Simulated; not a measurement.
**Charge state 0 of O_i (8-fold void) in CaO (Fm-3m)**

One charge state (0) of a self-interstitial in CaO (Fm-3m), run in a cell of 54 host atoms with 1 O put in.

Calculated with an electronic-structure code; plane-wave PAW DFT, r2SCAN; relaxation and single points of a defect supercell.

Most raw output is cut from this account.

### 1. The structure

The cell holds 55 atoms: 27 Ca and 28 O. Its edges and angles: a = 10.173 Å, b = 10.173 Å, c = 10.173 Å, α = 60.0°, β = 60.0°, γ = 60.0°. It derives from CaO (space group Fm-3m). Nearest the centre at fractional (0.083, 0.750, 0.750): O55 at 0.00 Å, O54 at 2.08 Å, Ca17 at 2.08 Å, Ca5 at 2.08 Å, O16 at 2.08 Å, O12 at 2.08 Å, Ca13 at 2.08 Å, Ca35 at 2.08 Å.

The host's dielectric constants go in as inputs: 3.85 for the electrons alone, 16.67 with the ions, computed on the host (DFPT, PBEsol, on the r2SCAN cell), and a cell off the functional's own equilibrium shifts the ionic part.

The cell's shortest repeat is 10.2 Å.

### 2. Relaxing the atoms, r2SCAN

Random displacements of about 0.05 Å break the site symmetry at the start, so that the relaxation can reach a distorted minimum if there is one. Forces are taken at one point at (¼, ¼, ¼).

Input file q0.relax/input.yaml:

```yaml
crystal:
  lattice:
    - [0.0, 7.19307716, 7.19307716]
    - [7.19307716, 0.0, 7.19307716]
    - [7.19307716, 7.19307716, 0.0]
  atoms:
    - { symbol: Ca, position: [0.0, 0.0, 0.0] }
    - { symbol: O, position: [0.16666667, 0.16666667, 0.16666667] }
    - { symbol: Ca, position: [0.0, 0.0, 0.33333333] }
    - { symbol: O, position: [0.16666667, 0.16666667, 0.5] }
    - { symbol: Ca, position: [0.0, 0.0, 0.66666667] }
    - { symbol: O, position: [0.16666667, 0.16666667, 0.83333333] }
    - { symbol: Ca, position: [0.0, 0.33333333, 0.0] }
    - { symbol: O, position: [0.16666667, 0.5, 0.16666667] }
    - { symbol: Ca, position: [0.0, 0.33333333, 0.33333333] }
    - { symbol: O, position: [0.16666667, 0.5, 0.5] }
    - { symbol: Ca, position: [0.0, 0.33333333, 0.66666667] }
    - { symbol: O, position: [0.16666667, 0.5, 0.83333333] }
    - { symbol: Ca, position: [0.0, 0.66666667, 0.0] }
    - { symbol: O, position: [0.16666667, 0.83333333, 0.16666667] }
    - { symbol: Ca, position: [0.0, 0.66666667, 0.33333333] }
    - { symbol: O, position: [0.16666667, 0.83333333, 0.5] }
    - { symbol: Ca, position: [0.0, 0.66666667, 0.66666667] }
    - { symbol: O, position: [0.16666667, 0.83333333, 0.83333333] }
    - { symbol: Ca, position: [0.33333333, 0.0, 0.0] }
    - { symbol: O, position: [0.5, 0.16666667, 0.16666667] }
    - { symbol: Ca, position: [0.33333333, 0.0, 0.33333333] }
    - { symbol: O, position: [0.5, 0.16666667, 0.5] }
    - { symbol: Ca, position: [0.33333333, 0.0, 0.66666667] }
    - { symbol: O, position: [0.5, 0.16666667, 0.83333333] }
    - { symbol: Ca, position: [0.33333333, 0.33333333, 0.0] }
    - { symbol: O, position: [0.5, 0.5, 0.16666667] }
    - { symbol: Ca, position: [0.33333333, 0.33333333, 0.33333333] }
    - { symbol: O, position: [0.5, 0.5, 0.5] }
    - { symbol: Ca, position: [0.33333333, 0.33333333, 0.66666667] }
    - { symbol: O, position: [0.5, 0.5, 0.83333333] }
    - { symbol: Ca, position: [0.33333333, 0.66666667, 0.0] }
    - { symbol: O, position: [0.5, 0.83333333, 0.16666667] }
    - { symbol: Ca, position: [0.33333333, 0.66666667, 0.33333333] }
    - { symbol: O, position: [0.5, 0.83333333, 0.5] }
    - { symbol: Ca, position: [0.33333333, 0.66666667, 0.66666667] }
    - { symbol: O, position: [0.5, 0.83333333, 0.83333333] }
    - { symbol: Ca, position: [0.66666667, 0.0, 0.0] }
    - { symbol: O, position: [0.83333333, 0.16666667, 0.16666667] }
    - { symbol: Ca, position: [0.66666667, 0.0, 0.33333333] }
    - { symbol: O, position: [0.83333333, 0.16666667, 0.5] }
    - { symbol: Ca, position: [0.66666667, 0.0, 0.66666667] }
    - { symbol: O, position: [0.83333333, 0.16666667, 0.83333333] }
    - { symbol: Ca, position: [0.66666667, 0.33333333, 0.0] }
    - { symbol: O, position: [0.83333333, 0.5, 0.16666667] }
    - { symbol: Ca, position: [0.66666667, 0.33333333, 0.33333333] }
    - { symbol: O, position: [0.83333333, 0.5, 0.5] }
    - { symbol: Ca, position: [0.66666667, 0.33333333, 0.66666667] }
    - { symbol: O, position: [0.83333333, 0.5, 0.83333333] }
    - { symbol: Ca, position: [0.66666667, 0.66666667, 0.0] }
    - { symbol: O, position: [0.83333333, 0.83333333, 0.16666667] }
    - { symbol: Ca, position: [0.66666667, 0.66666667, 0.33333333] }
    - { symbol: O, position: [0.83333333, 0.83333333, 0.5] }
    - { symbol: Ca, position: [0.66666667, 0.66666667, 0.66666667] }
    - { symbol: O, position: [0.83333333, 0.83333333, 0.83333333] }
    - { symbol: O, position: [0.083333, 0.75, 0.75] }
  host:
    repeats: [3, 3, 3]
    atoms:
      - { symbol: Ca, position: [0.0, 0.0, 0.0] }
      - { symbol: O, position: [0.5, 0.5, 0.5] }
basis:
  ecutwfc: 500
  xc_grid: 2
hamiltonian:
  xc: r2scan
  pseudopotentials: { kind: paw, paw: { folder: soft_1 } }
kpoints:
  mp_grid: { grid: [1, 1, 1], shift: [0.25, 0.25, 0.25] }
scf:
  occupations: { method: fixed }
  max_iter: 60
output:
  forces: true
  charged_corrections:
    epsilon: 3.85
    static_epsilon: 16.67
    defect_position: [0.083333, 0.75, 0.75]
relax:
  f_tol: 0.02
  max_steps: 80
  random_displacement: { amplitude: 0.05, seed: 7812 }
checkpoint:
  write: "../q0.relax.run"
  compress: false
  write_wavefunctions: true
  write_every: 100000
```

Launch:

```bash
$ dft run input.yaml --threads 4 --pin off --max-ram 15073MiB --backend cpu --events-out ev --progress --plain --runs-dir out
```

Run time: 69 s. Hardware: 4 threads of Arm Neoverse V1, shared host; peak memory 1.6 GiB.

Residual by cycle:

cycle, log10 residual and a bar from the least value:
```
        1        1.9 ##############################
        6        0.5 ###################
       12        0.5 ###################
       17        0.3 ##################
       22       -1.3 #####
       28       -1.3 #####
       33       -0.9 ########
       39       -1.7 ##
       44       -1.4 ####
       49       -0.7 #########
       55       -1.9 
       60        0.4 ##################
```

The run stopped without converging, so none of its numbers is a property of the system.

After 60 cycles the residual stands at 2.3, against 0.072 at cycle 31 and a least value of 0.0047. The cap of 60 cycles in the input ended the loop.

The program's message: “Error: did not converge after 60 iterations: dr2 = 2.32e0 (threshold 1.00e-5), under the density mixer `msr1`, which `scf.mixing.algorithm: auto` chose by the deck's other keys (type `scf.mixing.algor …”

### 3. Geometry

Run again with a Fermi–Dirac width of 0.01 eV in place of fixed occupations.

q0.relax_smeared/input.yaml, as its differences from q0.relax/input.yaml of step 2:

```diff
@@ -75,3 +75,3 @@
 scf:
-  occupations: { method: fixed }
+  occupations: { method: fermi_dirac, width: 0.01 }
   max_iter: 60
@@ -88,3 +88,3 @@
 checkpoint:
-  write: "../q0.relax.run"
+  write: "../q0.relax_smeared.run"
   compress: false
```

The job ended after 4.1 min (4 threads; peak memory 1.9 GiB).

Step by step:

```tsv
step	energy less that of the first step (eV)	largest force component (eV/Å)
1	0.0000	2.0845
2	-1.6492	0.6456
3	-2.5894	2.1025
4	-3.3047	2.0402
5	-3.9220	0.7809
6	-4.1647	0.5128
7	-4.4984	0.5422
8	-4.6931	0.3300
9	-4.7751	0.3276
10	-4.8038	0.2206
11	-4.8612	0.3424
12	-4.9396	0.1618
13	-4.9497	0.0227
14	-4.9499	0.0014
```

The atoms that moved most (Å, from the sites as typed, ahead of the random displacement, the mean shift of all atoms taken out):

```tsv
atom	dx	dy	dz	length
O55	0.669	0.670	1.188	1.519
O18	0.486	0.486	-0.033	0.689
Ca35	-0.235	0.003	-0.023	0.236
Ca5	0.003	-0.235	-0.023	0.236
Ca1	0.191	-0.047	-0.021	0.198
Ca31	-0.046	0.191	-0.021	0.198
Ca23	-0.022	-0.022	-0.112	0.116
O16	-0.065	-0.065	-0.022	0.095
```

The largest force component ends at 0.0014 eV/Å, within the tolerance of 0.02 eV/Å. The energy fell by 4.95 eV, counted from the randomly displaced start.

Neighbours of O55 at the end:

```tsv
atom	distance (Å)
O18	1.437
Ca5	2.169
Ca35	2.169
Ca23	2.405
Ca13	2.427
O16	2.735
O34	3.106
O4	3.106
O12	3.121
O54	3.121
Ca31	3.156
Ca1	3.156
```

Among the atoms that came to bonding distance: O18–O55 1.44 Å (from 2.08).

### 4. Single point on the relaxed structure

Defect states can disperse in a cell of this size, so the energy is taken again at a 2×2×2 shifted mesh, on the relaxed structure. This run also reports how far each state near the gap is spread.

The sampling is now a 2×2×2 shifted mesh.

Input file q0.point/input.yaml:

```yaml
crystal:
  checkpoint: "../q0.relax_smeared.run"
  host: checkpoint
basis:
  ecutwfc: 500
  xc_grid: 2
hamiltonian:
  xc: r2scan
  pseudopotentials: { kind: paw, paw: { folder: soft_1 } }
kpoints:
  mp_grid: { grid: [2, 2, 2], shift: [0.5, 0.5, 0.5] }
scf:
  occupations: { method: fermi_dirac, width: 0.01 }
  max_iter: 60
output:
  forces: true
  eigenvalues: true
  charged_corrections:
    epsilon: 3.85
    static_epsilon: 16.67
    defect_position: [0.083333, 0.75, 0.75]
  eigenstates: { localisation: true }
  populations: true
  band_densities: [{ bands: [v1, v1] }, { bands: [c1, c1] }]
  write_density: true
  write_potential: true
  volumetric_format: npy
checkpoint:
  read: "../q0.relax_smeared.run"
  write: "../q0.point.run"
  compress: false
  write_wavefunctions: false
  write_every: 100000
```

Elapsed: 1.8 min, on 4 threads; peak memory 4.7 GiB.

Under r2SCAN at a 2×2×2 shifted mesh the largest force component on this structure is 0.03 eV/Å.

From eigenstates.tsv, first k-point; energies on the run's zero. The participation number counts the atoms that a state is spread over, of 55; bands count from 0.

```tsv
spin	band	energy (eV)	occupation	participation	largest share on	share
both	213	7.163	2.00	22.1	O24	0.06
both	214	7.290	2.00	25.3	O14	0.07
both	215	7.409	2.00	25.9	O46	0.05
both	216	7.415	2.00	16.2	O18	0.15
both	217	7.436	2.00	22.3	O18	0.10
both	218	7.628	2.00	4.9	O18	0.31
both	219	12.192	0.00	45.8	Ca43	0.03
both	220	12.252	0.00	46.9	Ca15	0.03
both	221	12.388	0.00	43.6	Ca43	0.04
both	222	12.658	0.00	45.1	Ca13	0.03
both	223	12.692	0.00	43.4	O18	0.04
```

Under r2SCAN at the first k-point of a 2×2×2 shifted mesh, the highest filled state is spread over 5 of 55 atoms, and the lowest empty one, 4.56 eV above it, is spread over 46 of 55 atoms.

Löwdin populations of the atoms near the centre, and their excess over far atoms of the same element, which can also hold differences between inequivalent host sites (the log counts sites from 0):

```tsv
atom	distance from the centre (Å)	electrons	excess
O55	1.52	6.742	-0.627
Ca13	2.01	8.322	-0.012
Ca17	2.09	8.337	0.003
O54	2.11	7.366	-0.003
O12	2.11	7.366	-0.003
O16	2.14	7.361	-0.009
Ca5	2.21	8.322	-0.012
Ca35	2.21	8.322	-0.012
```

Smooth density of the highest filled band in the ab plane at fractional z = 0.750, through the centre, with atoms of O within 0.45 Å of it.

Values in units of 1e-1 Å⁻³, 13 rows by 16 columns, each cell a mean:
```
0.1 0.7 0.4 0.0 0.0 0.0 0.0 0.0 0.0 0.0 0.0 0.0 0.0 0.0 0.0 0.0
0.1 2.2 6.5 0.7 0.0 0.0 0.0 0.0 0.0 0.0 0.0 0.0 0.0 0.0 0.0 0.0
0.0 0.1 1.8 6.7 0.9 0.0 0.0 0.0 0.0 0.0 0.0 0.0 0.0 0.0 0.0 0.0
0.0 0.0 0.1 0.8 0.6 0.1 0.0 0.0 0.0 0.0 0.0 0.0 0.0 0.0 0.0 0.0
0.0 0.0 0.0 0.0 0.0 0.0 0.0 0.0 0.0 0.0 0.0 0.0 0.0 0.0 0.0 0.0
0.0 0.0 0.0 0.0 0.0 0.0 0.0 0.0 0.0 0.0 0.0 0.0 0.0 0.0 0.0 0.0
0.0 0.0 0.0 0.0 0.0 0.0 0.0 0.0 0.0 0.0 0.0 0.0 0.0 0.0 0.0 0.0
0.0 0.0 0.0 0.0 0.0 0.0 0.0 0.0 0.0 0.0 0.0 0.0 0.0 0.0 0.0 0.0
0.0 0.0 0.0 0.0 0.0 0.0 0.0 0.0 0.0 0.0 0.0 0.0 0.0 0.0 0.0 0.0
0.0 0.0 0.0 0.0 0.0 0.0 0.0 0.0 0.0 0.0 0.0 0.0 0.0 0.0 0.0 0.0
0.0 0.0 0.0 0.0 0.0 0.0 0.0 0.0 0.0 0.0 0.0 0.0 0.0 0.0 0.0 0.0
0.0 0.0 0.0 0.0 0.0 0.0 0.0 0.0 0.0 0.0 0.0 0.0 0.0 0.0 0.0 0.0
0.0 0.0 0.0 0.0 0.0 0.0 0.0 0.0 0.0 0.0 0.0 0.0 0.0 0.0 0.0 0.0
```
Columns run along a (10.2 Å), rows up along b (10.2 Å). Atoms in or near the plane, at fractional coordinates: O at (0.17, 0.83).

Smooth density of the lowest empty band in the ab plane at fractional z = 0.750, through the centre, with atoms of O within 0.45 Å of it.

Ten steps, logarithmic in the rise over the least value, from '0' (0.02 × 1e-2 Å⁻³) to '9' (1.14 × 1e-2 Å⁻³), each cell a mean:
```
65556677787545556898655555798
64345431576213332478613431267
54237851577621232157742233235
43358985577754333356765333444
44347865567776432356776542344
55433432467777651146777764035
65543333456777766456777877545
76554456666666777887777778887
86544457887655556899656666788
85134434798523432489723454247
87413430378621332257752232147
78753333367764334456765333356
78765323467776532456776542356
77776531467787751256777653046
77777763467788876456777776546
77766778777777788877766667888
85555567997666667898655555799
85123322798424443378722443258
76412322577621221368852233236
77643333467754322467875433345
67765322456765421467887642245
67776520456676641257787763045
67777763456666766457777776556
66677787776666678887777777887
```
Columns run along a (10.2 Å), rows up along b (10.2 Å). Atoms in or near the plane, at fractional coordinates: O at (0.17, 0.83).

Electrostatic potential energy in the ab plane at fractional z = 0.750, through the centre, with atoms of O within 0.45 Å of it. With pseudopotentials it is smooth inside the atoms' cores, unlike the true potential.

Ten even steps from '0' (-15 eV) to '9' (12 eV), each cell a mean:
```
57999862002799986200589998532
67887886202689998621479999865
88710268755689879876689867998
99820017888899867998889976899
99971005999999998999999998999
99998547999999999999999999899
89999988889999987668899998667
57999986567899986214789997422
15899986325799997200489998610
25899998533689998631479999852
67898789865689879976679978987
88999669988889867998889976899
99999989999999998999999998999
99999999999999998899999999899
89999876678999987668899987667
58999863136899985214789997412
16899974003799996200489998510
25899997312689998631479999852
67898789765789779976679978987
88999779988899867998889976899
99999999999999998999999998999
99999998999999998999999998899
89999876678999987668999987667
78999852136899975214799986434
```
Columns run along a (10.2 Å; values clipped at the 3rd and 97th percentile), rows up along b (10.2 Å). Atoms in or near the plane, at fractional coordinates: O at (0.17, 0.83).

From the caveats of place-levels on the r2SCAN run of this state at a 2×2×2 shifted mesh, each cut to its opening words:

- charge 0: its displacements don't fall off away from the defect: farther atoms stand 0.041 Å off the host's places

### 5. Results

```
charge                                                                 : 0
total moment                                                           : none, the run has no spin polarisation
energy gained in the first finished relaxation of this state as set up : 4.95 eV, from the start as set up
largest displacement from the places given at the start                : 1.52 Å
neighbours of O55                                                      : O 1.44, Ca 2.17, Ca 2.17, Ca 2.41, Ca 2.43, O 2.73 Å
highest filled state at the first k-point                              : spread over 5 of 55 atoms
lowest empty state at the first k-point                                : 4.56 eV above it, spread over 46 of 55 atoms
```

At charge 0 the cell relaxes by 4.95 eV from its start (a figure that depends in part on that start) in its first finished relaxation; after the last one (r2SCAN) atoms stand up to 1.52 Å from the places given at the start; at the first k-point the highest filled state is spread over 5 of 55 atoms and the lowest empty one lies 4.56 eV above it. place-levels (r2SCAN) holds charge 0 at 0 μB (lowest) and 2 μB (1.83 eV over the lowest), and puts (+1/0) at 0.00 eV (with band filling) and (0/−1) at 2.94 eV (no change of the lowest state) above the valence top, with a gap of 4.20 eV. The energy fell by 4.950 eV from the randomly displaced start; against the sites as typed, O55 ends farthest off, by 1.52 Å, once the mean shift is taken out. O55 ends 1.52 Å from where it was put, so the defect's name tells the start alone. Fixed occupations did not converge here, and a width of 0.01 eV did. Limits: r2SCAN makes the gap too small and tends to spread out bound carriers.

[Logs are printed without paths, hosts, clocks, repeated set-up lines and the standing remarks that a program may print on its own settings, such as how far it seeks lower states.]

[Hosts, paths, dates, database ids (printed as entryN), source tags and the programs' standing remarks are cut or masked in the printed files.]

[A defect's name tells the site on which it was built; relaxed atoms can leave that site.]

[For some hosts the program warned that the k-mesh of the response run may be too coarse for force constants and the static dielectric constant; such warnings are not shown here.]
